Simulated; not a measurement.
# Collinear magnetic orders of GdClO

Wanted: the moments of GdClO and the energy of each order that was tried.

Main program and level: unnamed code; LDA with U = 7.8 eV on Gd f; plane-wave spin-polarised DFT, collinear, default PAW files, self-consistent single point.

### 1. The structure

The structure is tetragonal, space group P4/nmm (No. 129). Conventional cell: a = 3.943 Å, b = 3.943 Å, c = 6.718 Å, α = 90.00°, β = 90.00°, γ = 90.00°. Gd has 4 O at 2.28 Å and 6 Cl at 3.07 to 3.64 Å and 4 Gd at 3.61 Å nearest. Nearest to Cl lie 6 Gd at 3.07 to 3.64 Å. O has 4 Gd at 2.28 Å nearest. Farther neighbours and most contacts between anions are not listed.

### 2. Run 1 (ferro ++)

The first start has every moment pointing the same way.

input.yaml

```yaml
crystal:
  lattice:
    - [3.94284455, 0.0, 0.0]
    - [0.0, 3.94284455, 0.0]
    - [0.0, 0.0, 6.71801687]
  atoms:
    - { symbol: Gd, position: [0.0, 0.5, 0.82878042], spin: 7.0 }
    - { symbol: Gd, position: [0.5, 0.0, 0.17121958], spin: 7.0 }
    - { symbol: Cl, position: [0.5, 0.0, 0.62873015] }
    - { symbol: Cl, position: [0.0, 0.5, 0.37126985] }
    - { symbol: O, position: [0.0, 0.0, 0.0] }
    - { symbol: O, position: [0.5, 0.5, 0.0] }
magnetization:
  spin_polarized: true
kpoints:
  mp_grid: { grid: [6, 6, 4] }
hamiltonian:
  xc: lda
  hubbard:
    sites: [{ species: Gd, l: f, u_eff: 7.8 }]
    projectors: ortho-atomic
scf:
  occupations: { method: fermi_dirac, width: 0.05 }
  lower_state_search: "off"
checkpoint:
  write: ground.run
  compress: false
  write_wavefunctions: false
  write_every: 100000
```

Run with:

```
dft run input.yaml --threads 4 --pin off --max-ram 8192MiB --backend cpu --events-out ev --progress --plain --runs-dir out
```

Numbers of over 12 decimals in the logs are rounded to 6 here.

What it wrote:

```text
Engine: dft, x86_64-unknown-linux-gnu
Pseudopotentials: kind: paw
Pseudopotential: Gd, paw, valence charge 18, recommended cutoff 420 eV (normal), Gd.paw
Pseudopotential: Cl, paw, valence charge 7, recommended cutoff 420 eV (normal), Cl.paw
Pseudopotential: O, paw, valence charge 6, recommended cutoff 420 eV (normal), O.paw
Functional definition: SPW92
  exchange = slater_x
  correlation = pw_c
Crystal: 6 atoms, lattice volume = 104.438 Å³
Basis set: ecut = 420 eV, 2063 PW (Γ)
Bands: 46, of which v1, the nominal top of the filled ones, is band 31 counted from 1 (30 counted from 0)
Symmetry: 16 space group operations
Space group: P4/nmm (ITA 129), of the structure as read, at distance tolerance 4.7e-5 Å
Magnetic group: BNS 129.411 (UNI 1071), of the structure as read, at distance tolerance 4.7e-5 Å
k-points: 30 of 144
Non-local potential: Gd, projectors of the file, l = 0: 3, l = 1: 2, l = 2: 2, l = 3: 3
Non-local potential: Cl, projectors of the file, l = 0: 2, l = 1: 2, l = 2: 2
Non-local potential: O, projectors of the file, l = 0: 2, l = 1: 2, l = 2: 1
PAW form: soft (Blöchl's): semilocal exchange-correlation on the pseudo side does not see the compensation charge
PAW frozen core: Gd, regenerated for the run's functional, and the local potential with it (the file was generated under x = pbe(κ = 0.804, μ = 0.219515), c = pbe(β = 0.066725))
PAW frozen core: Cl, regenerated for the run's functional, and the local potential with it (the file was generated under x = pbe(κ = 0.804, μ = 0.219515), c = pbe(β = 0.066725))
PAW frozen core: O, regenerated for the run's functional, and the local potential with it (the file was generated under x = pbe(κ = 0.804, μ = 0.219515), c = pbe(β = 0.066725))
PAW one-centre angular grid: Gd, 590 points (default); XC on 64 Gauss nodes
PAW one-centre angular grid: Cl, 110 points (default); XC on 64 Gauss nodes
PAW one-centre angular grid: O, 110 points (default); XC on 64 Gauss nodes
Initial density: superposition of atomic densities (chi_scale 0.1, normalization cell, long waves kept (reshape's long-wave potential 0.05 eV rms))
Starting moments: Σ|m| = 14 μB on 2 of 6 sites
Initial wavefunctions: pseudopotential atomic-orbital guess
Functional: x = slater, c = lda
SCF iter   1: F=—  HF=-21462.144370 eV  |F-HF|=—  |Δ(HF+E_count)|=         —  Δρ=2.15e-1 (↑2.13e-1 ↓2.15e-1)  dr2=1.35e1  dr2_m=4.28e1  M=14.000 μB ∫|m|=14.650 μB  β_m=1.00  ethr=3.10e-3  ⟨swp⟩=5.5  Hψ=9450  notcnv=0
preconditioner: auto → Resta (q_TF=auto, 2.501 Å⁻¹)  ε∞=5.4  [insulator: Δε(μ)=0.515 eV  Ē_g=13.237 eV  σ=0.050 eV  W_gap=0.95  n_scr=36 (ndim 8)  ℏωp=27.7 eV  f_vac=0.000  D(μ)=0.04/eV (n_scr^D=0)  ε∞_Penn≈5.4]
spin=Collinear: Resta preconditioning applied to the charge; magnetization (m = ρ↑ − ρ↓) channel mixes plain (no charge-response kernel on spin).
SCF iter   2: F=—  HF=-21453.954985 eV  |F-HF|=—  |Δ(HF+E_count)|=    8.19e0  Δρ=2.79e-2 (↑2.68e-2 ↓2.79e-2)  dr2=3.85e0  dr2_m=3.47e-1  M=14.000 μB ∫|m|=14.407 μB  β_m=1.00  ethr=3.10e-3  ⟨swp⟩=3.0  Hψ=6355  notcnv=0  defer=144
SCF iter   3: F=—  HF=-21459.345400 eV  |F-HF|=—  |Δ(HF+E_count)|=    5.39e0  Δρ=1.12e-2 (↑1.12e-2 ↓8.54e-3)  dr2=7.61e-1  dr2_m=6.91e-3  M=14.000 μB ∫|m|=14.300 μB  β_m=1.00  ethr=3.10e-3  ⟨swp⟩=3.5  Hψ=6212  notcnv=0  defer=295
SCF iter   4: F=—  HF=-21462.497309 eV  |F-HF|=—  |Δ(HF+E_count)|=    3.15e0  Δρ=6.38e-3 (↑6.38e-3 ↓5.24e-3)  dr2=1.42e-1  dr2_m=1.65e-3  M=14.000 μB ∫|m|=14.270 μB  β_m=1.00  ethr=1.23e-3  ⟨swp⟩=4.2  Hψ=6469  notcnv=0  defer=232
SCF iter   5: F=—  HF=-21464.046841 eV  |F-HF|=—  |Δ(HF+E_count)|=    1.55e0  Δρ=4.17e-3 (↑4.17e-3 ↓3.04e-3)  dr2=3.91e-2  dr2_m=1.44e-3  M=14.000 μB ∫|m|=14.265 μB  β_m=0.30  ethr=2.29e-4  ⟨swp⟩=4.0  Hψ=6387  notcnv=0  defer=232
Mixer restart at iter 5: flushing history
spin-set hold released at iteration 5 (site moments contracting): the magnetisation degrees of freedom join the quasi-Newton model from the next iteration; the mixer history was flushed
SCF iter   6: F=—  HF=-21464.776327 eV  |F-HF|=—  |Δ(HF+E_count)|=   7.29e-1  Δρ=3.04e-3 (↑3.04e-3 ↓2.14e-3)  dr2=1.57e-2  dr2_m=1.58e-3  M=14.000 μB ∫|m|=14.262 μB  β_m=0.65  ethr=6.30e-5  ⟨swp⟩=2.9  Hψ=4861  notcnv=0  defer=232
SCF iter   7: F=—  HF=-21465.501803 eV  |F-HF|=—  |Δ(HF+E_count)|=   7.25e-1  Δρ=1.78e-3 (↑1.78e-3 ↓8.84e-4)  dr2=3.12e-3  dr2_m=1.08e-3  M=14.000 μB ∫|m|=14.254 μB  β_m=0.59  ethr=2.52e-5  ⟨swp⟩=3.5  Hψ=6178  notcnv=0  defer=229
SCF iter   8: F=—  HF=-21465.500220 eV  |F-HF|=—  |Δ(HF+E_count)|=   1.58e-3  Δρ=5.48e-4 (↑5.16e-4 ↓5.48e-4)  dr2=2.82e-4  dr2_m=1.93e-4  M=14.000 μB ∫|m|=14.256 μB  β_m=0.63  ethr=5.04e-6  ⟨swp⟩=2.6  Hψ=5692  notcnv=0  defer=219
SCF iter   9: F=—  HF=-21465.500343 eV  |F-HF|=—  |Δ(HF+E_count)|=   1.23e-4  Δρ=2.18e-4 (↑2.18e-4 ↓2.15e-4)  dr2=4.82e-5  dr2_m=3.47e-5  M=14.000 μB ∫|m|=14.256 μB  β_m=0.78  ethr=4.54e-7  ⟨swp⟩=2.1  Hψ=4154  notcnv=0  defer=216
SCF iter  10: F=—  HF=-21465.500378 eV  |F-HF|=—  |Δ(HF+E_count)|=   3.47e-5  Δρ=1.25e-4 (↑1.25e-4 ↓8.59e-5)  dr2=2.74e-5  dr2_m=2.75e-6  M=14.000 μB ∫|m|=14.256 μB  β_m=0.65  ethr=7.77e-8  ⟨swp⟩=2.0  Hψ=4192  notcnv=0  defer=216
SCF iter  11: F=—  HF=-21465.500370 eV  |F-HF|=—  |Δ(HF+E_count)|=   8.02e-6  Δρ=1.89e-5 (↑1.89e-5 ↓1.63e-5)  dr2=2.05e-6  dr2_m=2.21e-8  M=14.000 μB ∫|m|=14.256 μB  β_m=0.83  ethr=4.42e-8  ⟨swp⟩=2.0  Hψ=4167  notcnv=0  defer=216
SCF iter  12: F=-21465.500370 eV  HF=-21465.500370 eV  |F-HF|=4.45e-8  |Δ(HF+E_count)|=   2.84e-8  Δρ=2.78e-6 (↑2.78e-6 ↓2.26e-6)  dr2=6.29e-8  dr2_m=1.09e-9  M=14.000 μB ∫|m|=14.257 μB  ethr=1.61e-10  ⟨swp⟩=1.7  Hψ=7942  notcnv=0
SCF 1 converged in 12 iterations: F = -21465.500370 eV  dr2 = 6.29e-8
  greatest PAW one-centre occupation: 0.998 electrons in one spin orbital (limit 2), on the Gd atom at site 1 (counted from 0), in its partial waves of l = 0
SCF converged after 12 iterations
Magnetization: 14.0000 μB (38.0000 up, 24.0000 down)
Absolute magnetization: 14.2565 μB (∫|ρ↑−ρ↓|, with the PAW one-centre terms)
Spin contamination: 0.0148 ħ² per cell (⟨S²⟩ above its minimum at these occupations)
Per-site moments (μB) at R_I (Å): [(6.853909, 0.941512), (6.853909, 0.941512), (-0.015663, 1.267845), (-0.015663, 1.267845), (-0.041952, 0.941512), (-0.041952, 0.941512)]
Free energy (F): -21465.500370 eV
Harris-Foulkes:  -21465.500370 eV  (|F-HF|=4.45e-8)
Internal energy: -21465.500370 eV  (E = F + TS)
E sigma→0 (E₀):  -21465.500370 eV
Fermi energy:    11.261525 eV
--- Per-component energies (eV) ---
  E_band       = -92.034017
  E_kinetic    = 1482.195059
  E_local      = -5941.038546  (includes V_loc(G=0)·N_el)
  E_nonlocal   = 745.326862
  E_hartree    = 2450.192662
  E_xc         = -824.289938
  E_vxc        = -940.500059  (∫ρ·V_xc dr)
  E_hubbard    = 0.439405  (on-site DFT+U / exact-exchange correction)
  E_vhub       = -54.041774  (the Hubbard potential's part of the band-sum identity)
  E_paw        = -14033.603144  (= ΣΔE_a)
  E_vpaw       = -284.350812  (= ΣTr[D̂ρ^β])
  E_aug_tail   = 0.005158  (compensation charges beyond the density's cutoff)
  E_ewald      = -5347.860780
  E_core_change = 3.132893  (= ΣΔE_core)
  E_smearing   = -0.000000  (= −TS)
  E_closure    = 0.000000  (closes the sum)
  Σ components = -21465.500370   (vs F -21465.500370, Δ=0.00e0)
Occupation matrices written to <dir>
```

Run time: 6.4 s. Hardware: 4 threads of AMD EPYC 7B13 (Zen 3), shared host; peak memory 0.65 GiB; 18 s of CPU time.

Site moment by atom:

```
atom  site moment (μB)
 Gd1              6.85
 Gd2              6.85
 Cl3             -0.02
 Cl4             -0.02
  O5             -0.04
  O6             -0.04
```

The run ends ferromagnetic, with moments up to 6.85 μB.

### 3. Start 2: antiferro +−

Opposed moments come next; the k mesh has the same density, so that energies compare.

input.yaml: that of step 2 with these lines changed.

```diff
@@ -7,3 +7,3 @@
     - { symbol: Gd, position: [0.0, 0.5, 0.82878042], spin: 7.0 }
-    - { symbol: Gd, position: [0.5, 0.0, 0.17121958], spin: 7.0 }
+    - { symbol: Gd, position: [0.5, 0.0, 0.17121958], spin: -7.0 }
     - { symbol: Cl, position: [0.5, 0.0, 0.62873015] }
```

What it wrote:

```text
[...]
Crystal: 6 atoms, lattice volume = 104.438 Å³
Basis set: ecut = 420 eV, 2063 PW (Γ)
Bands: 46, of which v1, the nominal top of the filled ones, is band 31 counted from 1 (30 counted from 0)
Symmetry: 8 space group operations
[...]
k-points: 30 of 144 (time reversal used)
[...]
Starting moments: Σ|m| = 14 μB on 2 of 6 sites
Starting magnetic order: antiferromagnet; an inversion exchanges its spin sublattices: spin-degenerate at every k-point
[...]
SCF iter   1: F=—  HF=-21462.385244 eV  |F-HF|=—  |Δ(HF+E_count)|=         —  Δρ=2.14e-1 (↑2.14e-1 ↓2.14e-1)  dr2=1.34e1  dr2_m=4.29e1  M=-0.000 μB ∫|m|=14.571 μB  β_m=1.00  ethr=3.10e-3  ⟨swp⟩=5.7  Hψ=10072  notcnv=0  defer=2
[...]
SCF iter  12: F=-21465.502873 eV  HF=-21465.502873 eV  |F-HF|=4.17e-8  |Δ(HF+E_count)|=   2.32e-8  Δρ=2.48e-6 (↑2.48e-6 ↓2.48e-6)  dr2=6.36e-8  dr2_m=8.33e-10  M=0.000 μB ∫|m|=14.198 μB  ethr=1.61e-10  ⟨swp⟩=2.2  Hψ=7737  notcnv=0
SCF 1 converged in 12 iterations: F = -21465.502873 eV  dr2 = 6.36e-8
[...]
SCF converged after 12 iterations
Magnetization: 0.0000 μB (31.0000 up, 31.0000 down)
Absolute magnetization: 14.1998 μB (∫|ρ↑−ρ↓|, with the PAW one-centre terms)
[...]
Per-site moments (μB) at R_I (Å): [(6.854890, 0.941512), (-6.854890, 0.941512), (-0.00466356, 1.267845), (0.00466356, 1.267845), (-7.608887331133117e-9, 0.941512), (-7.608887834980396e-9, 0.941512)]
Free energy (F): -21465.502873 eV
[...]
Internal energy: -21465.502873 eV  (E = F + TS)
E sigma→0 (E₀):  -21465.502873 eV
Fermi energy:    11.268149 eV
[...]
Occupation matrices written to <dir>
```

Run time: 7.5 s. Hardware: 4 threads; peak memory 0.62 GiB.

Site moment by atom:

```
atom  site moment (μB)
 Gd1              6.85
 Gd2             -6.85
 Cl3              0.00
 Cl4              0.00
  O5              0.00
  O6              0.00
```

The run ends antiferromagnetic, with moments up to 6.85 μB, 0.417 meV an atom below the first run in free energy.

### 4. Run 3 (antiferro q=(0,1/2,0) +−+−)

Wavevectors q are in fractions of the reciprocal vectors of the first cell as typed.

This order needs a doubled cell of 12 atoms.

input.yaml, the sections that differ from step 3:

```yaml
crystal:
  lattice:
    - [3.94284455, 0.0, 0.0]
    - [0.0, 7.8856891, 0.0]
    - [0.0, 0.0, 6.71801687]
  atoms:
    - { symbol: Gd, position: [0.0, 0.25, 0.82878042], spin: 7.0 }
    - { symbol: Gd, position: [0.0, 0.75, 0.82878042], spin: -7.0 }
    - { symbol: Gd, position: [0.5, 0.0, 0.17121958], spin: 7.0 }
    - { symbol: Gd, position: [0.5, 0.5, 0.17121958], spin: -7.0 }
    - { symbol: Cl, position: [0.5, 0.0, 0.62873015] }
    - { symbol: Cl, position: [0.5, 0.5, 0.62873015] }
    - { symbol: Cl, position: [0.0, 0.25, 0.37126985] }
    - { symbol: Cl, position: [0.0, 0.75, 0.37126985] }
    - { symbol: O, position: [0.0, 0.0, 0.0] }
    - { symbol: O, position: [0.0, 0.5, 0.0] }
    - { symbol: O, position: [0.5, 0.25, 0.0] }
    - { symbol: O, position: [0.5, 0.75, 0.0] }
kpoints:
  mp_grid: { grid: [6, 3, 4] }
# magnetization, hamiltonian, scf, checkpoint: as in step 3
```

What it wrote:

```text
[...]
Crystal: 12 atoms, lattice volume = 208.877 Å³
Basis set: ecut = 420 eV, 4093 PW (Γ)
Bands: 92, of which v1, the nominal top of the filled ones, is band 62 counted from 1 (61 counted from 0)
Symmetry: 4 space group operations
[...]
k-points: 28 of 72
[...]
Starting moments: Σ|m| = 28 μB on 4 of 12 sites
[...]
Free energy (F): -42931.004573 eV
[...]
Internal energy: -42931.004573 eV  (E = F + TS)
E sigma→0 (E₀):  -42931.004573 eV
Fermi energy:    11.262636 eV
[...]
Occupation matrices written to <dir>
[key lines of the parts left out:]
SCF converged after 13 iterations
Magnetization: 0.0000 μB (62.0000 up, 62.0000 down)
```

Run time: 9.7 s. Hardware: 4 threads; peak memory 1.4 GiB; 36 s of CPU time.

Site moment by atom:

```
atom  site moment (μB)
 Gd1              6.86
 Gd2             -6.86
 Gd3              6.86
 Gd4             -6.86
 Cl5              0.00
 Cl6              0.00
 Cl7              0.00
 Cl8              0.00
  O9             -0.02
 O10              0.02
 O11             -0.02
 O12              0.02
```

The run ends antiferromagnetic, with moments up to 6.86 μB, 0.319 meV an atom below the first run in free energy.

### 5. Start 4: antiferro q=(0,0,1/2) +−+−

The density is converged from the given moments; the state reached depends on that start.

The cell is doubled to 12 atoms to hold this order.

This run holds the same structure in another cell (b 7.886 → 3.943 Å, c 6.718 → 13.436 Å).

input.yaml, the sections that differ from step 4:

```yaml
crystal:
  lattice:
    - [3.94284455, 0.0, 0.0]
    - [0.0, 3.94284455, 0.0]
    - [0.0, 0.0, 13.43603374]
  atoms:
    - { symbol: Gd, position: [0.0, 0.5, 0.41439021], spin: 7.0 }
    - { symbol: Gd, position: [0.0, 0.5, 0.91439021], spin: -7.0 }
    - { symbol: Gd, position: [0.5, 0.0, 0.08560979], spin: 7.0 }
    - { symbol: Gd, position: [0.5, 0.0, 0.58560979], spin: -7.0 }
    - { symbol: Cl, position: [0.5, 0.0, 0.314365075] }
    - { symbol: Cl, position: [0.5, 0.0, 0.814365075] }
    - { symbol: Cl, position: [0.0, 0.5, 0.185634925] }
    - { symbol: Cl, position: [0.0, 0.5, 0.685634925] }
    - { symbol: O, position: [0.0, 0.0, 0.0] }
    - { symbol: O, position: [0.0, 0.0, 0.5] }
    - { symbol: O, position: [0.5, 0.5, 0.0] }
    - { symbol: O, position: [0.5, 0.5, 0.5] }
kpoints:
  mp_grid: { grid: [6, 6, 2] }
# magnetization, hamiltonian, scf, checkpoint: as in step 4
```

What it wrote:

```text
[...]
Crystal: 12 atoms, lattice volume = 208.877 Å³
Basis set: ecut = 420 eV, 4109 PW (Γ)
Bands: 92, of which v1, the nominal top of the filled ones, is band 62 counted from 1 (61 counted from 0)
[... 1 set-up line left out ...]
[...]
k-points: 20 of 72
[...]
Starting moments: Σ|m| = 28 μB on 4 of 12 sites
[...]
Free energy (F): -42931.006533 eV
[...]
Internal energy: -42931.006533 eV  (E = F + TS)
E sigma→0 (E₀):  -42931.006533 eV
Fermi energy:    11.267548 eV
[...]
Occupation matrices written to <dir>
[key lines of the parts left out:]
SCF converged after 13 iterations
Magnetization: 0.0000 μB (62.0000 up, 62.0000 down)
```

It took 6.4 s on 4 threads; peak memory 1.2 GiB.

The run ends antiferromagnetic, with moments up to 6.86 μB, 0.483 meV an atom below the first run in free energy.

### 6. Ranking

Lowest of the starts tried; no proof of the ground state. Ranking, by row:

```
               typed order        final state  order kept  energy over the lowest (meV an atom)  energy (meV a magnetic atom)  largest moment (μB)  net moment (μB a cell)  atoms
antiferro q=(0,0,1/2) +-+-  antiferromagnetic         yes                                     0                             0                6.855                       0     12
              antiferro +-  antiferromagnetic         yes                                 0.066                         0.197                6.855                       0      6
antiferro q=(0,1/2,0) +-+-  antiferromagnetic         yes                                 0.163                          0.49                6.855                       0     12
                  ferro ++      ferromagnetic         yes                                 0.483                         1.448                6.854                      14      6
```

### 7. Against a Heisenberg model

Couplings from a run on the lowest state (constrained moments), for some of the shells:

```
 pair  distance (Å)  mean J (meV)  range within the shell (meV)
Gd–Gd          3.61        -0.182                             0
Gd–Gd          3.94       -0.0406                             0
Gd–Gd          5.22        0.0280                             0
Gd–Gd          5.58      -0.00809                             0
Gd–Gd          6.65       0.00219                             0
Gd–Gd          6.72        0.0104                             0
Gd–Gd          7.64        1.3e-4                             0
Gd–Gd          7.79      -0.00224                             0
```

With E = −Σ J e·e over ordered pairs, summed pair by pair out to 10.36 Å, the orders cost (meV a magnetic atom):

```
               typed order  self-consistent  from the couplings
antiferro q=(0,0,1/2) +-+-              0.0                 0.0
              antiferro +-              0.2                 0.2
antiferro q=(0,1/2,0) +-+-              0.5                 0.6
                  ferro ++              1.4                 1.4
```

### 8. Results

```json
{
  "lowest state found": "antiferromagnetic (typed antiferro q=(0,0,1/2) +−+−)",
  "largest site moment in that state": "6.86 μB",
  "net moment a cell in that state": "0 μB",
  "next state": "antiferromagnetic, 0.197 meV a magnetic atom higher"
}
```

What this shows: Of the runs that finished, the antiferromagnetic state from the start «antiferro q=(0,0,1/2) +−+−» lies lowest, with moments up to 6.86 μB, 0.20 meV a magnetic atom below the next, another antiferromagnetic state. The two lowest states lie so close that the mesh, the functional or spin–orbit coupling could swap them. The moments on Gd change by no more than 1 % between the orders, so they keep their size. The couplings rank the orders as the self-consistent runs do; the largest miss is 0.0853 meV, on an order at 0.490 meV.

**Limits.** Only the starts of this study were tried, which is no proof of the ground state: further patterns and wavevectors are not in the ranking. The cell is a computed entry of a database, at its computed volume; whether it is the phase that this substance takes at low temperature was not checked, so the results belong to this structure alone. The program's own search for lower states was off in the run that this rests on. The 4f shell is half filled, so it carries no orbital moment to first order.

[Logs and program files are shortened in this print: banners, set-up blocks, solver, clock and traceback lines can be left out without a mark of their own.]

[Logs are printed without paths, hosts, clocks, repeated set-up lines and the standing remarks that a program may print on its own settings, such as how far it seeks lower states.]

[Hosts, paths, dates, database ids (printed as entryN), source tags and the programs' standing remarks are cut or masked in the printed files.]

[Where a cell is said to come from a database of computed structures, the database is the Materials Project.]
